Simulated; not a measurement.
# vanadium_Ca in CaC2 (C2/m), charge −1, part 2 of 2

One charge state (−1) of a substitutional impurity in CaC2 (C2/m), run in a cell of 48 host atoms with 1 Ca taken out and 1 V put in.

Plane-wave PAW DFT, r2SCAN; relaxation and single points of a defect supercell at fixed charge in a uniform background.

So far: The starting structure; Relaxation, r2SCAN.

### 3. Single point

Level of this step: plane-wave PAW DFT, r2SCAN; single point of a charged defect supercell on the structure relaxed with r2SCAN.

This run also reports how far each state near the gap is spread, and the spin density at the nuclei.

qm1_M2.point/input.yaml reads:

```yaml
crystal:
  checkpoint: "../qm1_M2.relax_smeared.run"
  host: checkpoint
total_charge: -1
basis:
  ecutwfc: 500
  xc_grid: 2
hamiltonian:
  xc: r2scan
kpoints:
  mp_grid: { grid: [1, 1, 1] }
magnetization:
  spin_polarized: true
  initial_magnetization: 2
  spin_locking: { lock_magnetization: hard }
scf:
  occupations: { method: fermi_dirac, width: 0.01 }
  max_iter: 60
output:
  forces: true
  eigenvalues: true
  charged_corrections:
    epsilon: [[4.32, 0.0, -0.05], [0.0, 3.7, 0.0], [-0.05, 0.0, 4.23]]
    static_epsilon: [[8.89, 0.0, 0.78], [0.0, 9.15, 0.0], [0.78, 0.0, 9.66]]
    defect_position: [0.626713, 0.525162, 0.398449]
  eigenstates: { localisation: true }
  populations: true
  efg: {}
  band_densities: [{ bands: [v1, v1] }, { bands: [c1, c1] }]
  write_density: true
  write_potential: true
  volumetric_format: npy
checkpoint:
  read: "../qm1_M2.relax_smeared.run"
  write: "../qm1_M2.point.run"
  compress: false
  write_wavefunctions: false
  write_every: 100000
```

Launch:

```bash
$ dft run input.yaml --threads 4 --pin off --max-ram 7536MiB --backend cpu --events-out ev --progress --plain --runs-dir out
```

Numbers of over 12 decimals in the logs are rounded to 6 here.

Output:

```text
[...]
crystal.checkpoint: the structure is that of <dir>, a `relax` run, at its step 16: its result, under r2scan at a charge of -1 e; 48 atoms read, 1 with a starting moment; crystal.structure_sha256 for this input is
[...]
Crystal: 48 atoms, lattice volume = 775.377 Å³
Basis set: ecut = 500 eV, 19671 PW (Γ), exchange–correlation on 180×144×180 points (8 copies of the dense FFT grid, shifted against one another)
Bands: 195, of which v1, the nominal top of the filled ones, is band 146 counted from 1 (145 counted from 0)
Symmetry: 1 space group operations
[...]
k-points: 1
[...]
Stability of the state it starts from, as read at its close in the collinear treatment: not read, because the mixer in use, unlike msr1, does not test its closes by its own steps (another_mixer); its run was given moments
Starting moments: Σ|m| = 2 μB on 1 of 48 sites; this step starts from the density that it was given
[...]
SCF iter   1: F=—  HF=-38292.988389 eV  |F-HF|=—  |Δ(HF+E_count)|=         —  Δρ=7.42e-7 (↑7.42e-7 ↓5.69e-7)  dr2=2.22e-8  dr2_τ=7.70e-11  dr2_m=1.64e-10  M=2.000 μB ∫|m|=3.167 μB  β_m=1.20  ethr=2.41e-11  ⟨swp⟩=3.0  Hψ=953  notcnv=0
[...]
SCF iter   2: F=-38292.988389 eV  HF=-38292.988389 eV  |F-HF|=1.16e-10  |Δ(HF+E_count)|=  6.18e-10  Δρ=7.48e-7 (↑7.48e-7 ↓4.16e-7)  dr2=8.91e-9  dr2_τ=1.50e-10  dr2_m=6.76e-10  M=2.000 μB ∫|m|=3.167 μB  ethr=7.61e-12  ⟨swp⟩=7.5  Hψ=1665  notcnv=0
SCF 1 converged in 2 iterations: F = -38292.988389 eV  dr2 = 8.91e-9
[...]
this state was not tested for a lower state beside it, because the mixer in use, unlike msr1, does not test its closes by its own steps (another_mixer; see scf.mixing.algorithm and scf.lower_state_search)
SCF converged after 2 iterations
Magnetization: 2.0000 μB (147.0000 up, 145.0000 down)
Absolute magnetization: 3.1738 μB (∫|ρ↑−ρ↓|, with the PAW one-centre terms)
[...]
Per-site moments (μB) at R_I (Å): [(-0.00343531, 1.056163), (-0.012631, 1.062353), (0.00103597, 1.067258), [... 45 left out ...]
Free energy (F): -38292.988389 eV
[...]
Internal energy: -38292.988389 eV  (E = F + TS)
E sigma→0 (E₀):  -38292.988389 eV
Fermi energy:    7.124726 (↑ 6.786058, ↓ 7.124726) eV
[...]
--- Forces (eV/Å), atoms counted from 1 ---
  atom   1  Ca     0.00005365     0.00005670    -0.00078524
  atom   2  Ca     0.00061813     0.00014743    -0.00085639
  [... 3 atoms left out ...]
  atom   6  V     -0.00009908     0.00073522     0.00260480
  [... 12 atoms left out ...]
  atom  19  C     -0.00002473    -0.00014365    -0.00082937
  [... 2 atoms left out ...]
  atom  22  C     -0.00233071    -0.00019506    -0.00490516
  atom  23  C      0.00036708    -0.00002927    -0.00031821
  [... 3 atoms left out ...]
  atom  27  C      0.00384093    -0.00026640     0.00199837
  [... 6 atoms left out ...]
  atom  34  C     -0.00008238     0.00072473     0.00203379
  [... 3 atoms left out ...]
  atom  38  C     -0.00006303    -0.00026031     0.00182379
  [... 5 atoms left out ...]
  atom  44  C     -0.00018114     0.00060264    -0.00251366
  atom  45  C     -0.00167297    -0.00037855     0.00052719
  [... 2 atoms left out ...]
  atom  48  C     -0.00034939    -0.00030445    -0.00256058
  max |Σ_I F_I| component: 5.89e-3 eV/Å
--- PAW observables at the nuclei: V_zz in 10²¹ V/m², potentials from the cell's mean, atoms counted from 1 ---
  [... 10 lines on atoms farther from the defect left out ...]
  atom   6  V  V_zz =    +2.889217   η = 0.5265   by run symmetry: allowed
            electrostatic potential = -2686.655914 V   contact ρ = 65927.217335 e/Å³   contact ρ_s (e/Å³): all electrons -1.151981, valence +2.076279
  [... 24 lines on atoms farther from the defect left out ...]
  atom  19  C  V_zz =    -6.033944   η = 0.1361   by run symmetry: allowed
[...]
atom  22  C  V_zz =    -6.341054   η = 0.0562   by run symmetry: allowed
[...]
atom  23  C  V_zz =    -6.033877   η = 0.1361   by run symmetry: allowed
[...]
atom  27  C  V_zz =    -6.683888   η = 0.1020   by run symmetry: allowed
[...]
atom  34  C  V_zz =    -6.525881   η = 0.0355   by run symmetry: allowed
[...]
atom  38  C  V_zz =    -6.525766   η = 0.0354   by run symmetry: allowed
[...]
atom  44  C  V_zz =    -6.747085   η = 0.0779   by run symmetry: allowed
[...]
atom  45  C  V_zz =    -6.316116   η = 0.0096   by run symmetry: allowed
[...]
atom  48  C  V_zz =    -6.746997   η = 0.0779   by run symmetry: allowed
[...]
F Makov-Payne    = n/a  (the rows are of the electrons' constant alone; dft place-levels tells what screens the charge)
[...]
--- Band table (eV) ---
[...]
--- Löwdin populations: 48 sites ---
  site symbol       q [e]    m [muB]
     0     Ca      8.3537    -0.0003
     1     Ca      8.3368    -0.0018
  [... 3 atoms left out ...]
     5      V     12.0943     2.0909
  [... 12 atoms left out ...]
    18      C      4.5202    -0.1206
  [... 2 atoms left out ...]
    21      C      4.7315     0.0063
    22      C      4.5202    -0.1206
  [... 3 atoms left out ...]
    26      C      4.6752    -0.0081
  [... 6 atoms left out ...]
    33      C      4.7396    -0.0111
  [... 3 atoms left out ...]
    37      C      4.7397    -0.0111
  [... 5 atoms left out ...]
    43      C      4.6902    -0.0185
    44      C      4.5467    -0.0994
  [... 2 atoms left out ...]
    47      C      4.6902    -0.0185
  spilling = 0.012581 (of n_electrons = 292.000000)
--- Band densities, each state counted as filled ---
  window                                       electrons  max residual (eV)  cut levels
  bands: [v1, v1]                    1.000000 + 1.000000             3.3e-5           0
  bands: [c1, c1]                    1.000000 + 1.000000             3.5e-5           0
```

The job ended after 18 s (4 threads of Intel Xeon Platinum 8488C (Sapphire Rapids), shared host; peak memory 1.9 GiB).

From eigenstates.tsv, first k-point; energies on the run's zero. The participation number counts the atoms that a state is spread over, of 48; bands count from 0.

| spin | band | energy (eV) | occupation | participation | largest share on | share |
| --- | --- | --- | --- | --- | --- | --- |
| down | 139 | 3.814 | 1.00 | 25.5 | C43 | 0.07 |
| down | 140 | 3.851 | 1.00 | 18.2 | C39 | 0.13 |
| down | 141 | 3.889 | 1.00 | 10.8 | C44 | 0.15 |
| down | 142 | 3.978 | 1.00 | 17.8 | C48 | 0.11 |
| down | 143 | 4.011 | 1.00 | 12.4 | C25 | 0.13 |
| down | 144 | 6.897 | 1.00 | 14.9 | V6 | 0.19 |
| down | 145 | 7.358 | 0.00 | 16.9 | C40 | 0.13 |
| down | 146 | 7.361 | 0.00 | 18.2 | V6 | 0.15 |
| down | 147 | 7.537 | 0.00 | 24.2 | C43 | 0.08 |
| down | 148 | 7.603 | 0.00 | 19.1 | C42 | 0.10 |
| down | 149 | 7.934 | 0.00 | 31.8 | C18 | 0.06 |
| up | 141 | 3.870 | 1.00 | 10.6 | C44 | 0.15 |
| up | 142 | 3.975 | 1.00 | 17.5 | C44 | 0.11 |
| up | 143 | 4.008 | 1.00 | 12.4 | C25 | 0.14 |
| up | 144 | 5.858 | 1.00 | 2.4 | V6 | 0.64 |
| up | 145 | 5.866 | 1.00 | 2.3 | V6 | 0.65 |
| up | 146 | 6.044 | 1.00 | 3.1 | V6 | 0.56 |
| up | 147 | 7.528 | 0.00 | 21.9 | C43 | 0.08 |
| up | 148 | 7.607 | 0.00 | 19.0 | C42 | 0.10 |
| up | 149 | 7.719 | 0.00 | 22.1 | C36 | 0.09 |
| up | 150 | 7.814 | 0.00 | 38.5 | V6 | 0.05 |
| up | 151 | 7.870 | 0.00 | 27.4 | Ca12 | 0.08 |

Under r2SCAN at the zone centre alone, the highest filled state is spin down, spread over 15 of 48 atoms, and the lowest empty one, 0.46 eV above it, is spin down, spread over 17 of 48 atoms.

Valence electrons by atom (Löwdin), nearest atoms first, with the excess over far atoms of the same element, which can also hold differences between inequivalent host sites (the log counts sites from 0):

| atom | distance from the centre (Å) | electrons | excess |
| --- | --- | --- | --- |
| V6 | 0.29 | 12.094 | - |
| C19 | 2.09 | 4.520 | -0.205 |
| C23 | 2.09 | 4.520 | -0.205 |
| C45 | 2.35 | 4.547 | -0.178 |
| C44 | 2.53 | 4.690 | -0.035 |
| C48 | 2.53 | 4.690 | -0.035 |
| C22 | 2.71 | 4.732 | 0.007 |
| C27 | 2.76 | 4.675 | -0.050 |

The largest moments in the atoms' spheres: V6 1.49, C40 0.04, C23 -0.03, C19 -0.03, C45 -0.03, C25 0.03 μB.

Isotropic hyperfine couplings from the contact spin densities (Fermi contact term with core polarisation, no dipolar part), the largest:

| atom | isotope | distance from the centre (Å) | contact spin density (e/Å³) | A (MHz) |
| --- | --- | --- | --- | --- |
| V6 | 51V | 0.29 | -1.15 | -100.5 |
| C45 | 13C | 2.35 | -0.347 | -28.9 |
| C23 | 13C | 2.09 | -0.341 | -28.4 |
| C19 | 13C | 2.09 | -0.341 | -28.4 |
| C29 | 13C | 3.36 | 0.0558 | 4.6 |
| C25 | 13C | 3.35 | 0.0557 | 4.6 |
| C40 | 13C | 3.62 | 0.0542 | 4.5 |
| Ca12 | 43Ca | 4.79 | -0.187 | 4.2 |
| C34 | 13C | 2.88 | 0.0452 | 3.8 |
| C38 | 13C | 2.87 | 0.0452 | 3.8 |

Spin density in the ac plane at fractional y = 0.525, through the centre, with atoms of Ca and V and C within 0.45 Å of it.

Values in e/Å³, 13 rows by 16 columns, each cell a mean:
```
0.0 0.0 0.0 0.0 0.0 0.0 0.0 0.0 0.0 0.0 0.0 0.0 0.0 0.0 0.0 0.0
0.0 0.0 0.0 0.0 0.0 0.0 0.0 0.0 0.0 0.0 0.0 0.0 0.0 0.0 0.0 0.0
0.0 0.0 0.0 0.0 0.0 0.0 0.0 0.0 0.0 0.0 0.0 0.0 0.0 0.0 0.0 0.0
0.0 0.0 0.0 0.0 0.0 0.0 0.0 0.0 0.0 0.0 0.0 0.0 0.0 0.0 0.0 0.0
0.0 0.0 0.0 0.0 0.0 0.0 0.0 0.0 0.0 0.0 0.0 0.0 0.0 0.0 0.0 0.0
0.0 0.0 0.0 0.0 0.0 0.0 0.0 0.0 0.0 0.0 0.0 0.0 0.0 0.0 0.0 0.0
0.0 0.0 0.0 0.0 0.0 0.0 0.0 0.0 0.0 0.0 0.1 0.3 0.1 0.0 0.0 0.0
0.0 0.0 0.0 0.0 0.0 0.0 0.0 0.0 0.0 0.1 1.2 0.6 0.1 0.0 0.0 0.0
0.0 0.0 0.0 0.0 0.0 0.0 0.0 0.0 0.2 0.9 0.5 0.0 0.0 0.0 0.0 0.0
0.0 0.0 0.0 0.0 0.0 0.0 0.0 0.0 0.1 0.2 0.0 0.0 0.0 0.0 0.0 0.0
0.0 0.0 0.0 0.0 0.0 0.0 0.0 0.0 0.0 0.0 0.0 0.0 0.0 0.0 0.0 0.0
0.0 0.0 0.0 0.0 0.0 0.0 0.0 0.0 0.0 0.0 0.0 0.0 0.0 0.0 0.0 0.0
0.0 0.0 0.0 0.0 0.0 0.0 0.0 0.0 0.0 0.0 0.0 0.0 0.0 0.0 0.0 0.0
```
Columns run along a (12.3 Å), rows up along c (12.3 Å). Atoms in or near the plane, at fractional coordinates: Ca at (0.11, 0.88), V at (0.64, 0.38), Ca at (0.37, 0.60), C at (0.02, 0.04), C at (0.53, 0.53), C at (0.28, 0.73), C at (0.77, 0.24), C at (0.22, 0.78), C at (0.72, 0.29).

Valence density in the ac plane at fractional y = 0.525, through the centre, with atoms of Ca and V and C within 0.45 Å of it. It is the smooth field of the valence electrons, not physical close to the nuclei.

Ten steps, logarithmic in the rise over the least value, from '0' (0 e/Å³) to '9' (14 e/Å³), each cell a mean:
```
43113565310000000000000001110012455
21257764211121110000000111000013343
02577642123332211000011110000112211
25665322444443211000111000000011000
34432234555544210001100000000000001
22111345565543111111000000000000001
00012445555531134421000000000000000
00112344444213565310011100000000000
00112233321246764111222100000000000
00011122112467641123432100001100000
00000000013554212355431000111100000
00000000123321124565310023321000000
00000001111001245542102566421111000
00000111000012344321147986322221110
00001110000012221101589973344332110
00011100000011100025898644554433210
01110000000000000136764455555543100
21000000000000001233323455655531112
21000000000000011111123455554311344
10011110000000010001123344442135664
11222210000000000000112333211467642
23443100000000000000111111014665311
55532000110000000000000000134542123
65321123320000000000000000122211245
```
Columns run along a (12.3 Å), rows up along c (12.3 Å). Atoms in or near the plane, at fractional coordinates: Ca at (0.11, 0.88), V at (0.64, 0.38), Ca at (0.37, 0.60), C at (0.02, 0.04), C at (0.53, 0.53), C at (0.28, 0.73), C at (0.77, 0.24), C at (0.22, 0.78), C at (0.72, 0.29).

Electrostatic potential energy in the ac plane at fractional y = 0.525, through the centre, with atoms of Ca and V and C within 0.45 Å of it. With pseudopotentials it is smooth inside the atoms' cores, unlike the true potential.

Ten even steps from '0' (-46 eV) to '9' (10 eV), each cell a mean:
```
68986423689999999999999999989999732
99851015899999999999999999999999778
97400158998889999999999999999999999
74113789733688999999999999999999999
65568984004437999999999999999999998
78899840120049998888999999999999998
99999645300489865678999999999999999
99999885237986423689999999999999999
99999987899851015899999999999999999
99999999998520268997789999999999999
99999999986435789732589999999999999
99999999887778996104899987789999999
99999999988999973369997543589999999
99999999999999877899864444799999999
99999999999999999998545447876899999
99999999999999999985344575115778999
99999999999999999864346730023269999
88999999999999999876788301200389987
78999999999999999999997453004898655
89999999999999999999998863479874225
99999999999999999999999888998620158
87579999999999999999999999986313689
20389998888999999999999999875457897
03899876688999999999999999877889961
```
Columns run along a (12.3 Å; values clipped at the 3rd and 97th percentile), rows up along c (12.3 Å). Atoms in or near the plane, at fractional coordinates: Ca at (0.11, 0.88), V at (0.64, 0.38), Ca at (0.37, 0.60), C at (0.02, 0.04), C at (0.53, 0.53), C at (0.28, 0.73), C at (0.77, 0.24), C at (0.22, 0.78), C at (0.72, 0.29).

From the caveats of place-levels on the r2SCAN run of this state at the zone centre alone, each cut to its opening words:

- charge −1 (2 μB): it parts from the run at its places by a charge that spreads by about 2.2 Å along one vector (1.2 Å or more is wide), by its potential at epsilon [[4.32, 0, [...]
- charge −1 (2 μB): its only k-point is the zone centre, where a defect's energies can be off by tenths of an eV or more
- charge −1 (2 μB): flagged: stability check not made

### 4. Results

```
charge                                                                 : −1
total moment                                                           : 2.00 μB, locked in the input
energy gained in the first finished relaxation of this state as set up : 5.49 eV, from the randomly displaced start
largest displacement from the ideal sites                              : 0.60 Å
neighbours of V6                                                       : C 2.06, C 2.07, C 2.07, C 2.59, C 2.59, C 2.82, C 2.82 Å
move of V6 off its site                                                : 0.29 Å
highest filled state at the first k-point                              : spin down, spread over 15 of 48 atoms
lowest empty state at the first k-point                                : 0.46 eV above it, spin down, spread over 17 of 48 atoms
largest moment in an atom's sphere                                     : 1.49 μB on V6
```

In words: At charge −1 the cell relaxes by 5.49 eV from its start (a figure that depends in part on that start) in its first finished relaxation; after the last one (r2SCAN) atoms stand up to 0.60 Å from the ideal sites; at the first k-point the highest filled state is spread over 15 of 48 atoms and the lowest empty one lies 0.46 eV above it. place-levels (r2SCAN) holds charge −1 at 2 μB (lowest) and 0 μB (0.77 eV over the lowest). The energy fell by 5.493 eV from the randomly displaced start; against the sites as typed, C23 ends farthest off, by 0.60 Å, once the mean shift is taken out. Against a neutral run at the same places, place-levels reads the difference in charge as wide (2.20 Å where it is widest against the cell, wide from 1.17 Å); the carrier so read can be that of either run. Keep in mind: sampling at the zone centre alone can move energies of charged and open-shell states by tenths of an eV or more in cells of this size; the images are only 7.6 Å apart; r2SCAN makes the gap too small and tends to spread out bound carriers.

[Logs are printed without paths, hosts, clocks, repeated set-up lines and the standing remarks that a program may print on its own settings, such as how far it seeks lower states.]

[Hosts, paths, dates, database ids (printed as entryN), source tags and the programs' standing remarks are cut or masked in the printed files.]

[A defect's name tells the site on which it was built; relaxed atoms can leave that site.]

[For some hosts the program warned that the k-mesh of the response run may be too coarse for force constants and the static dielectric constant; such warnings are not shown here.]
